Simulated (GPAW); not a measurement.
# BN: what the settings do to the optical spectrum

Aim: to see which settings the spectrum of BN depends on, and what each costs. The cell comes from an older database entry, whose edges can differ from later determinations, mostly by under a per cent.

Method: DFT, LDA, plane-wave PAW (GPAW data sets), scalar-relativistic, RPA, optical limit, in GPAW 26.7.0.

The database entry behind the starting cell differs from later determinations by our own check (about 0.3 % short, minor phase), so it need not match the best structure at ambient conditions.

**1. The structure**

It takes space group P6_3/mmc (No. 194, hexagonal). The conventional cell has a = 2.498 Å, b = 2.498 Å, c = 6.636 Å, α = 90.00°, β = 90.00°, γ = 120.00°. N has 3 B at 1.44 Å nearest. B has 3 N at 1.44 Å nearest. Farther neighbours and most contacts between anions are not listed.

**2. Ground state**

First the ground state: is it a metal or has it a gap?

This step: DFT, LDA, plane-wave PAW (GPAW data sets), scalar-relativistic, ground state (GPAW 26.7.0).

The input, gs.py:

```python
from ase import Atoms
from ase.dft.bandgap import bandgap
from gpaw import GPAW, PW, FermiDirac

atoms = Atoms(['N', 'N', 'B', 'B'],
              cell=[[2.49824000, 0.00000000, 0.00000000],
                    [-1.24912000, 2.16353930, 0.00000000],
                    [0.00000000, 0.00000000, 6.63570000]],
              scaled_positions=[[0.66666667, 0.33333333, 0.25000000],
                                [0.33333333, 0.66666667, 0.75000000],
                                [0.66666667, 0.33333333, 0.75000000],
                                [0.33333333, 0.66666667, 0.25000000]],
              pbc=[True, True, True])
atoms.calc = GPAW(mode=PW(400), xc='LDA', kpts={'size': (10, 10, 4), 'gamma': True},
                  occupations=FermiDirac(0.05), maxiter=150, txt='gs.txt')
print('energy (eV)', atoms.get_potential_energy())
print('Fermi level (eV)', atoms.calc.get_fermi_level())
print('valence electrons', atoms.calc.get_number_of_electrons())
print('gap (eV)', bandgap(atoms.calc, output=None)[0])
print('direct gap (eV)', bandgap(atoms.calc, direct=True, output=None)[0])
atoms.calc.write('gs.gpw')
```

Launch:

```sh
> OMP_NUM_THREADS=1 python gs.py
```

Numbers of over 12 decimals in the logs are rounded to 6 here.

Log:

```text
__  _  _
 | _ |_)|_||  |
 |__||  | ||/\| - 26.7.0

Versions:
  Python: 3.12.14
  ASE:    3.29.0
  Numpy:  2.5.5
  Scipy:  1.18.1
  Libxc:  7.0.0

Input parameters:
  mode=PW(ecut=400.0),
  kpts=MonkhorstPack(size=(10, 10, 4), gamma=True),
  maxiter=150,
  occupations=Occupations(name='fermi-dirac', width=0.05, fixmagmom=False),
  xc=XC(name='LDA')

Diagonalizing LCAO Hamiltonian
Converting LCAO to pw mode

        N B

[...]
|         12 |        16.001 |     0.000 |
|         13 |        17.027 |     0.000 |

Gap: 3.918 eV
Transition (v -> c):
  (s=0, k=77, n=7, [0.30, 0.40, 0.00]) -> (s=0, k=19, n=8, [0.00, 0.50, 0.00])
Direct/indirect transitions are different
Direct gap: 4.389 eV
Transition at: (s=0, k=57, n=7, [0.20, 0.40, 0.00])

--- standard output ---
energy (eV) -34.459362
Fermi level (eV) 5.010950
valence electrons 16.0
gap (eV) 3.917816
direct gap (eV) 4.389154
[key lines of the parts left out:]
Converged in 8 steps
Free energy:     -34.459362
dipole moment: (0.000001, 0.000002, 0.000007)  # |e|*Ang
```

The job ended after 13 s (1 thread of Arm Neoverse V2, shared host; peak memory 0.15 GiB).

This step gave:

| Quantity | Value |
| --- | --- |
| energy | -34.46 eV |
| Fermi energy | 5.011 eV |
| gap on the k-mesh | 3.918 eV |
| direct gap on the mesh | 4.389 eV |
| electrons | 16 |

There is a gap, 3.92 eV on this mesh (points off the mesh can give less), so no carriers' term is needed.

**3. Bands for the response**

The response needs many more empty bands than the density does.

This step: DFT, LDA, plane-wave PAW (GPAW data sets), scalar-relativistic, bands at fixed density (GPAW 26.7.0).

The input, nscf.py:

```python
from ase.dft.bandgap import bandgap
from gpaw import GPAW, FermiDirac

calc = GPAW('gs.gpw').fixed_density(kpts={'size': (12, 12, 6), 'gamma': True}, nbands=34, convergence={'bands': 28},
                                    occupations=FermiDirac(0.001), txt='nscf.txt')
print('gap (eV)', bandgap(calc, output=None)[0])
print('direct gap (eV)', bandgap(calc, direct=True, output=None)[0])
print('top band over the Fermi level (eV)', min(calc.get_eigenvalues(kpt=k)[27] for k in range(len(calc.get_ibz_k_points()))) - calc.get_fermi_level())
calc.write('full.gpw', mode='all')
```

Launch:

```sh
> OMP_NUM_THREADS=1 python nscf.py
```

Log:

```text
Diagonalizing LCAO Hamiltonian
Converting LCAO to pw mode
convergence criteria:
- Maximum integral of absolute [eigenst]ate change: 4e-08 eV^2 / valence electron
maximum number of iterations: 150

SCF iterations
|iter     |      energy | eigst |  dens |
|iter:   1||             | +2.89 |       |
|iter:   2||             | +1.35 |       |
|iter:   3||             | -0.29 |       |
[...]
|iter:   7||             | -5.85 |       |
|iter:   8||             | -6.85 |       |
|iter:   9||             | -7.75c|       |
SCF steps: 9
  __  _  _
 | _ |_)|_||  |
 |__||  | ||/\| - 26.7.0

Versions:
  Python: 3.12.14
  ASE:    3.29.0
  Numpy:  2.5.5
  Scipy:  1.18.1
  Libxc:  7.0.0

Input parameters:
  mode=PW(ecut=400.0),
  convergence={'bands': 28},
  gpts=array([12, 12, 32]),
  kpts=MonkhorstPack(size=(12, 12, 6), gamma=True),
  maxiter=150,
  nbands=34,
  occupations=Occupations(name='fermi-dirac', width=0.001, fixmagmom=False),
  parallel={},
  xc=XC(name='LDA')

--- standard output ---
gap (eV) 3.959785
direct gap (eV) 4.415821
top band over the Fermi level (eV) 28.720083
```

Wall time 67 s (1 thread); peak memory 0.26 GiB.

This step gave:

- gap on the k-mesh: 3.960 eV
- direct gap on the mesh: 4.416 eV

**4. Dielectric function, RPA**

Transitions between filled and empty bands, summed over the zone, give the optical response, so mesh, band count and broadening shape it.

The induced potential is part of this response.

This step: DFT, LDA, plane-wave PAW (GPAW data sets), scalar-relativistic, RPA, optical limit (GPAW 26.7.0).

The input, df.py:

```python
from gpaw.response.df import DielectricFunction

df = DielectricFunction('full.gpw', frequencies={'type': 'nonlinear', 'domega0': 0.03, 'omega2': 8},
                        ecut=50,
                        eta=0.05,
                        nbands=28,
                        txt='df.txt')
for direction in ['x', 'z']:
    df.get_dielectric_function(xc='RPA', direction=direction, filename=f'df_{direction}.csv')
```

Launch:

```sh
> OMP_NUM_THREADS=1 python df.py
```

Log:

```text
Using integrator: PointIntegrator
NonLinearFrequencyDescriptor(from 0.000 to 52.232 eV, 471 points)
Nonperiodic BCs:  [False False False]
Using integrator: PointIntegrator
NonLinearFrequencyDescriptor(from 0.000 to 52.232 eV, 471 points)
Nonperiodic BCs:  [False False False]

Calculating chi0 body with:
    Ground state adapter containing:
    Number of spins: 1
    Number of kpoints: 864
    Number of irreducible kpoints: 242
    Number of completely occupied states: 8
    Number of partially occupied states: 8

    Linear response parametrization:
    q_c: [0.0, 0.0, 0.0]
[...]
Calculating chi0 optical extensions with:
    Ground state adapter containing:
    Number of spins: 1
    Number of kpoints: 864
    Number of irreducible kpoints: 242
    Number of completely occupied states: 8
    Number of partially occupied states: 8

    Linear response parametrization:
    Number of frequency points: 471
    Planewave cutoff: 50.0
    Number of bands: 28
    Number of planewaves: 37
    Broadening (eta): 0.05
Integrating chi0 head and wings.

Symmetries of q_c:
    Direct symmetries (Uq -> q): 4
    Indirect symmetries (TUq -> q): 0
In total 4 allowed symmetries.

242 groups of equivalent kpoints. 71.990741% reduction.

Integral kind: spectral function wings
```

It took 9.8 s on 1 thread; peak memory 0.23 GiB.

Numbers from this step:

* electronic dielectric constant ε∞, mean over x, y and z (by symmetry where fewer were run): 4.166

The Im ε has structure finer than the step of the table below, so its rows give means over 0.5 eV, whole bins alone (the curve runs from 0 to 25.0 eV). Peaks (eV: height): E ∥ x 4.56: 6.50, 5.22: 13.4, 5.87: 17.0, 6.39: 5.96, 13.95: 9.99, 14.49: 9.84, 16.03: 4.68; E ∥ z 4.70: 2.15, 5.77: 1.62, 9.75: 8.51, 10.95: 5.36, 11.94: 2.58, 14.96: 3.77.

Sum at mesh points, not converged in k; values under the direct gap are tails of Lorentzian lines. The Im ε by photon energy; means over each step:

| photon energy (eV) | E ∥ x | E ∥ z |
| --- | --- | --- |
| 0.5 | 0.00424 | 0.00104 |
| 1.0 | 0.00892 | 0.00216 |
| 1.5 | 0.0146 | 0.00347 |
| 2.0 | 0.0222 | 0.00515 |
| 2.5 | 0.0336 | 0.00758 |
| 3.0 | 0.0530 | 0.0116 |
| 3.5 | 0.0943 | 0.0205 |
| 4.0 | 0.250 | 0.0591 |
| 4.5 | 3.75 | 1.07 |
| 5.0 | 7.69 | 1.30 |
| 5.5 | 9.07 | 0.832 |
| 6.0 | 9.47 | 0.816 |
| 6.5 | 4.08 | 0.576 |
| 7.0 | 3.36 | 0.455 |
| 7.5 | 1.11 | 0.322 |
| 8.0 | 1.81 | 0.428 |
| 8.5 | 1.08 | 0.434 |
| 9.0 | 0.675 | 1.58 |
| 9.5 | 0.789 | 5.17 |
| 10.0 | 0.704 | 4.79 |
| 10.5 | 0.592 | 3.06 |
| 11.0 | 0.964 | 3.36 |
| 11.5 | 0.721 | 1.49 |
| 12.0 | 0.810 | 1.80 |
| 12.5 | 1.45 | 0.992 |
| 13.0 | 5.14 | 1.05 |
| 13.5 | 6.81 | 1.27 |
| 14.0 | 7.91 | 1.43 |
| 14.5 | 7.13 | 1.48 |
| 15.0 | 5.16 | 2.87 |
| 15.5 | 2.78 | 2.07 |
| 16.0 | 3.49 | 1.17 |
| 16.5 | 2.34 | 0.774 |
| 17.0 | 3.02 | 0.539 |
| 17.5 | 3.52 | 0.687 |
| 18.0 | 1.98 | 1.09 |
| 18.5 | 1.42 | 1.22 |
| 19.0 | 1.88 | 1.04 |
| 19.5 | 1.23 | 1.00 |
| 20.0 | 1.66 | 1.09 |
| 20.5 | 1.05 | 0.867 |
| 21.0 | 1.17 | 0.752 |
| 21.5 | 1.01 | 0.582 |
| 22.0 | 1.06 | 0.431 |
| 22.5 | 1.11 | 0.434 |
| 23.0 | 0.774 | 0.656 |
| 23.5 | 0.428 | 0.613 |
| 24.0 | 0.415 | 0.530 |
| 24.5 | 0.491 | 0.404 |

**5. Scissors of 0.5 eV**

The gap is opened by hand; the transitions move up and the static response falls.

Changes to df.py since step 4:

```diff
@@ -6,4 +6,5 @@
                         nbands=28,
+                        eshift=0.5,
                         txt='df.txt')
-for direction in ['x', 'z']:
+for direction in ['x']:
     df.get_dielectric_function(xc='RPA', direction=direction, filename=f'df_{direction}.csv')
```

Launch:

```sh
> OMP_NUM_THREADS=1 python df.py
```

Log:

```text
Using integrator: PointIntegrator
NonLinearFrequencyDescriptor(from 0.000 to 52.232 eV, 471 points)
Nonperiodic BCs:  [False False False]
Using integrator: PointIntegrator
NonLinearFrequencyDescriptor(from 0.000 to 52.232 eV, 471 points)
Nonperiodic BCs:  [False False False]

Calculating chi0 body with:
    Ground state adapter containing:
    Number of spins: 1
    Number of kpoints: 864
    Number of irreducible kpoints: 242
    Number of completely occupied states: 8
    Number of partially occupied states: 8

    Linear response parametrization:
    q_c: [0.0, 0.0, 0.0]
[...]
Calculating chi0 optical extensions with:
    Ground state adapter containing:
    Number of spins: 1
    Number of kpoints: 864
    Number of irreducible kpoints: 242
    Number of completely occupied states: 8
    Number of partially occupied states: 8

    Linear response parametrization:
    Number of frequency points: 471
    Planewave cutoff: 50.0
    Number of bands: 28
    Number of planewaves: 37
    Broadening (eta): 0.05
Integrating chi0 head and wings.

Symmetries of q_c:
    Direct symmetries (Uq -> q): 4
    Indirect symmetries (TUq -> q): 0
In total 4 allowed symmetries.

242 groups of equivalent kpoints. 71.990741% reduction.

Integral kind: spectral function wings
```

Wall time 9.6 s (1 thread); peak memory 0.23 GiB.

Read-outs, printed or worked out from the files:

* electronic dielectric constant ε∞ along x: 4.660

The Im ε has structure finer than the step of the table below, so its rows give means over 1 eV, whole bins alone (the curve runs from 0 to 25.0 eV). Peaks (eV: height): base run 4.6: 6.50, 5.2: 13.4, 5.9: 17.0, 6.4: 5.96, 14.0: 9.99, 14.5: 9.84, 16.0: 4.68; scissors of 0.5 eV 5.1: 6.32, 5.7: 13.4, 6.3: 17.2, 6.9: 5.95, 14.5: 9.76, 15.0: 9.47, 16.5: 4.54.

The runs together. Im ε against photon energy; means over each step:

| photon energy (eV) | base run | scissors of 0.5 eV |
| --- | --- | --- |
| 1 | 0.00904 | 0.00694 |
| 2 | 0.0226 | 0.0166 |
| 3 | 0.0554 | 0.0358 |
| 4 | 0.636 | 0.105 |
| 5 | 7.95 | 2.98 |
| 6 | 7.79 | 10.9 |
| 7 | 2.77 | 4.36 |
| 8 | 1.50 | 1.68 |
| 9 | 0.748 | 1.14 |
| 10 | 0.719 | 0.689 |
| 11 | 0.754 | 0.746 |
| 12 | 0.809 | 0.829 |
| 13 | 4.82 | 2.08 |
| 14 | 7.48 | 6.86 |
| 15 | 5.13 | 7.05 |
| 16 | 2.86 | 3.19 |
| 17 | 3.11 | 2.81 |
| 18 | 2.11 | 3.13 |
| 19 | 1.58 | 1.66 |
| 20 | 1.42 | 1.46 |
| 21 | 1.14 | 1.20 |
| 22 | 1.06 | 1.08 |
| 23 | 0.760 | 1.04 |
| 24 | 0.421 | 0.492 |

ε∞ along x goes from 4.90 to 4.66, at about the same cost with the bands' step included (this step alone took 9.6 s, against 9.8 s). The two runs hold different numbers of directions, so their times don't compare closely.

**6. ALDA kernel**

The adiabatic LDA kernel adds short-range exchange and correlation to the response; in crystals it binds no excitons.

This step: DFT, LDA, plane-wave PAW (GPAW data sets), scalar-relativistic, linear-response TDDFT with the ALDA kernel, optical limit (GPAW 26.7.0).

The input, df.py:

```python
from gpaw.response.df import DielectricFunction

df = DielectricFunction('full.gpw', frequencies={'type': 'nonlinear', 'domega0': 0.03, 'omega2': 8},
                        ecut=50,
                        eta=0.05,
                        nbands=28,
                        txt='df.txt')
for direction in ['x']:
    df.get_dielectric_function(xc='ALDA', direction=direction, filename=f'df_{direction}.csv')
```

Launch:

```sh
> OMP_NUM_THREADS=1 python df.py
```

Log:

```text
Using integrator: PointIntegrator
NonLinearFrequencyDescriptor(from 0.000 to 52.232 eV, 471 points)
Nonperiodic BCs:  [False False False]
Using integrator: PointIntegrator
NonLinearFrequencyDescriptor(from 0.000 to 52.232 eV, 471 points)
Nonperiodic BCs:  [False False False]

Calculating chi0 body with:
    Ground state adapter containing:
    Number of spins: 1
    Number of kpoints: 864
    Number of irreducible kpoints: 242
    Number of completely occupied states: 8
    Number of partially occupied states: 8

    Linear response parametrization:
    q_c: [0.0, 0.0, 0.0]
[...]
Calculating chi0 optical extensions with:
    Ground state adapter containing:
    Number of spins: 1
    Number of kpoints: 864
    Number of irreducible kpoints: 242
    Number of completely occupied states: 8
    Number of partially occupied states: 8

    Linear response parametrization:
    Number of frequency points: 471
    Planewave cutoff: 50.0
    Number of bands: 28
    Number of planewaves: 37
    Broadening (eta): 0.05
Integrating chi0 head and wings.

Symmetries of q_c:
    Direct symmetries (Uq -> q): 4
    Indirect symmetries (TUq -> q): 0
In total 4 allowed symmetries.

242 groups of equivalent kpoints. 71.990741% reduction.

Integral kind: spectral function wings
```

The job ended after 10 s (1 thread; peak memory 0.3 GiB).

This step gave:

| Property | Result |
| --- | --- |
| electronic dielectric constant ε∞ along x | 4.994 |

The Im ε has structure finer than the step of the table below, so its rows give means over 0.5 eV, whole bins alone (the curve runs from 0 to 25.0 eV). Peaks (eV: height): base run 4.56: 6.50, 5.22: 13.4, 5.87: 17.0, 6.39: 5.96, 13.95: 9.99, 14.49: 9.84, 16.03: 4.68; ALDA kernel 4.56: 7.01, 5.17: 14.1, 5.82: 17.1, 6.39: 5.90, 13.95: 10.3, 14.49: 9.98, 17.39: 4.76.

The runs together. Table of Im ε by photon energy; means over each step:

| photon energy (eV) | base run | ALDA kernel |
| --- | --- | --- |
| 0.5 | 0.00424 | 0.00441 |
| 1.0 | 0.00892 | 0.00928 |
| 1.5 | 0.0146 | 0.0152 |
| 2.0 | 0.0222 | 0.0232 |
| 2.5 | 0.0336 | 0.0351 |
| 3.0 | 0.0530 | 0.0556 |
| 3.5 | 0.0943 | 0.0995 |
| 4.0 | 0.250 | 0.267 |
| 4.5 | 3.75 | 4.04 |
| 5.0 | 7.69 | 8.28 |
| 5.5 | 9.07 | 9.43 |
| 6.0 | 9.47 | 9.43 |
| 6.5 | 4.08 | 4.07 |
| 7.0 | 3.36 | 3.32 |
| 7.5 | 1.11 | 1.11 |
| 8.0 | 1.81 | 1.82 |
| 8.5 | 1.08 | 1.08 |
| 9.0 | 0.675 | 0.675 |
| 9.5 | 0.789 | 0.798 |
| 10.0 | 0.704 | 0.712 |
| 10.5 | 0.592 | 0.607 |
| 11.0 | 0.964 | 0.979 |
| 11.5 | 0.721 | 0.750 |
| 12.0 | 0.810 | 0.832 |
| 12.5 | 1.45 | 1.60 |
| 13.0 | 5.14 | 5.48 |
| 13.5 | 6.81 | 7.12 |
| 14.0 | 7.91 | 8.08 |
| 14.5 | 7.13 | 7.18 |
| 15.0 | 5.16 | 5.18 |
| 15.5 | 2.78 | 2.80 |
| 16.0 | 3.49 | 3.52 |
| 16.5 | 2.34 | 2.30 |
| 17.0 | 3.02 | 3.06 |
| 17.5 | 3.52 | 3.52 |
| 18.0 | 1.98 | 1.93 |
| 18.5 | 1.42 | 1.41 |
| 19.0 | 1.88 | 1.86 |
| 19.5 | 1.23 | 1.19 |
| 20.0 | 1.66 | 1.62 |
| 20.5 | 1.05 | 0.997 |
| 21.0 | 1.17 | 1.14 |
| 21.5 | 1.01 | 0.966 |
| 22.0 | 1.06 | 1.04 |
| 22.5 | 1.11 | 1.06 |
| 23.0 | 0.774 | 0.730 |
| 23.5 | 0.428 | 0.399 |
| 24.0 | 0.415 | 0.398 |
| 24.5 | 0.491 | 0.474 |

ε∞ along x goes from 4.90 to 4.99, at about the same cost with the bands' step included (this step alone took 10 s, against 9.8 s). The two runs hold different numbers of directions, so their times don't compare closely.

**7. Fewer bands**

Transitions reach only as high as the empty bands summed, and the bands left out also lower the static response.

This step: DFT, LDA, plane-wave PAW (GPAW data sets), scalar-relativistic, RPA, optical limit (GPAW 26.7.0).

The input, df.py:

```python
from gpaw.response.df import DielectricFunction

df = DielectricFunction('full.gpw', frequencies={'type': 'nonlinear', 'domega0': 0.03, 'omega2': 8},
                        ecut=50,
                        eta=0.05,
                        nbands=14,
                        txt='df.txt')
for direction in ['x']:
    df.get_dielectric_function(xc='RPA', direction=direction, filename=f'df_{direction}.csv')
```

Launch:

```sh
> OMP_NUM_THREADS=1 python df.py
```

Log:

```text
Using integrator: PointIntegrator
NonLinearFrequencyDescriptor(from 0.000 to 32.976 eV, 407 points)
Nonperiodic BCs:  [False False False]
Using integrator: PointIntegrator
NonLinearFrequencyDescriptor(from 0.000 to 32.976 eV, 407 points)
Nonperiodic BCs:  [False False False]

Calculating chi0 body with:
    Ground state adapter containing:
    Number of spins: 1
    Number of kpoints: 864
    Number of irreducible kpoints: 242
    Number of completely occupied states: 8
    Number of partially occupied states: 8

    Linear response parametrization:
    q_c: [0.0, 0.0, 0.0]
[...]
Calculating chi0 optical extensions with:
    Ground state adapter containing:
    Number of spins: 1
    Number of kpoints: 864
    Number of irreducible kpoints: 242
    Number of completely occupied states: 8
    Number of partially occupied states: 8

    Linear response parametrization:
    Number of frequency points: 407
    Planewave cutoff: 50.0
    Number of bands: 14
    Number of planewaves: 37
    Broadening (eta): 0.05
Integrating chi0 head and wings.

Symmetries of q_c:
    Direct symmetries (Uq -> q): 4
    Indirect symmetries (TUq -> q): 0
In total 4 allowed symmetries.

242 groups of equivalent kpoints. 71.990741% reduction.

Integral kind: spectral function wings
```

Elapsed: 5.7 s, on 1 thread; peak memory 0.23 GiB.

This step gave:

* electronic dielectric constant ε∞ along x: 4.606
* centre of weight of the strongest loss peak in the window: 8.078 eV

The runs together. The Im ε by photon energy; read off at these points:

| photon energy (eV) | base run | fewer bands |
| --- | --- | --- |
| 0.0 | 0 | 0 |
| 1.0 | 0.00888 | 0.00886 |
| 2.0 | 0.0220 | 0.0220 |
| 3.0 | 0.0522 | 0.0522 |
| 4.0 | 0.218 | 0.218 |
| 4.6 | 5.77 | 5.75 |
| 5.0 | 7.34 | 7.23 |
| 5.2 | 13.3 | 13.3 |
| 5.9 | 15.1 | 15.5 |
| 6.0 | 9.27 | 9.61 |
| 7.0 | 4.40 | 4.56 |
| 8.0 | 2.28 | 2.36 |
| 9.0 | 0.766 | 0.778 |
| 10.0 | 0.694 | 0.707 |
| 11.0 | 1.32 | 1.33 |
| 12.0 | 0.744 | - |
| 13.0 | 4.77 | - |
| 14.0 | 9.14 | - |
| 14.5 | 9.64 | - |
| 15.0 | 5.72 | - |
| 16.0 | 4.53 | - |
| 17.0 | 3.32 | - |
| 18.0 | 1.84 | - |
| 19.0 | 2.02 | - |
| 20.0 | 1.83 | - |
| 21.0 | 1.11 | - |
| 22.0 | 1.12 | - |
| 23.0 | 0.793 | - |
| 24.0 | 0.430 | - |

ε∞ along x goes from 4.90 to 4.61, at about the same cost with the bands' step included (this step alone took 5.7 s, against 9.8 s). The two runs hold different numbers of directions, so their times don't compare closely.

**8. The ladder**

Times include the step that made the bands; memory is that of the last step alone.

Times are for 1 thread of Arm Neoverse V2, shared host. The runs compared:

| no. | run | electronic dielectric constant ε∞ along x | time | memory (GiB) |
| --- | --- | --- | --- | --- |
| 1 | dielectric function, RPA | 4.898 | 77 s | 0.23 |
| 2 | scissors of 0.5 eV | 4.660 | 77 s | 0.23 |
| 3 | ALDA kernel | 4.994 | 78 s | 0.3 |
| 4 | fewer bands | 4.606 | 73 s | 0.23 |

**9. Summary of results**

| Item | Value |
| --- | --- |
| electronic dielectric constant ε∞, mean over x, y and z (by symmetry where fewer were run) (RPA) | 4.17 |

**Reading.** ε∞ moves most in “fewer bands, E ∥ x” (-6 %), “scissors of 0.5 eV, E ∥ x” (-5 %) and “ALDA kernel, E ∥ x” (+2 %). On the mesh the gap is 3.96 eV and the least direct gap 4.42 eV, so on this mesh the band edges lie at different points. Across the runs of step 8 the electronic dielectric constant ε∞ along x runs from 4.61 (fewer bands) to 4.99 (ALDA kernel). In the base spectrum excitons and phonon-assisted transitions are missing; LDA gaps are as a rule too small, which pulls the onset down and ε∞ up. In the base run the sum runs over mesh points 0.24 Å⁻¹ apart with no interpolation, so peaks are partly noise of the mesh and static values carry its error.

[Machine, clock and banner lines and Python warnings are left out of the logs.]

[Logs are printed without paths, hosts, clocks, repeated set-up lines and the standing remarks that a program may print on its own settings, such as how far it seeks lower states.]

[Hosts, paths, dates, database ids (printed as entryN), source tags and the programs' standing remarks are cut or masked in the printed files.]
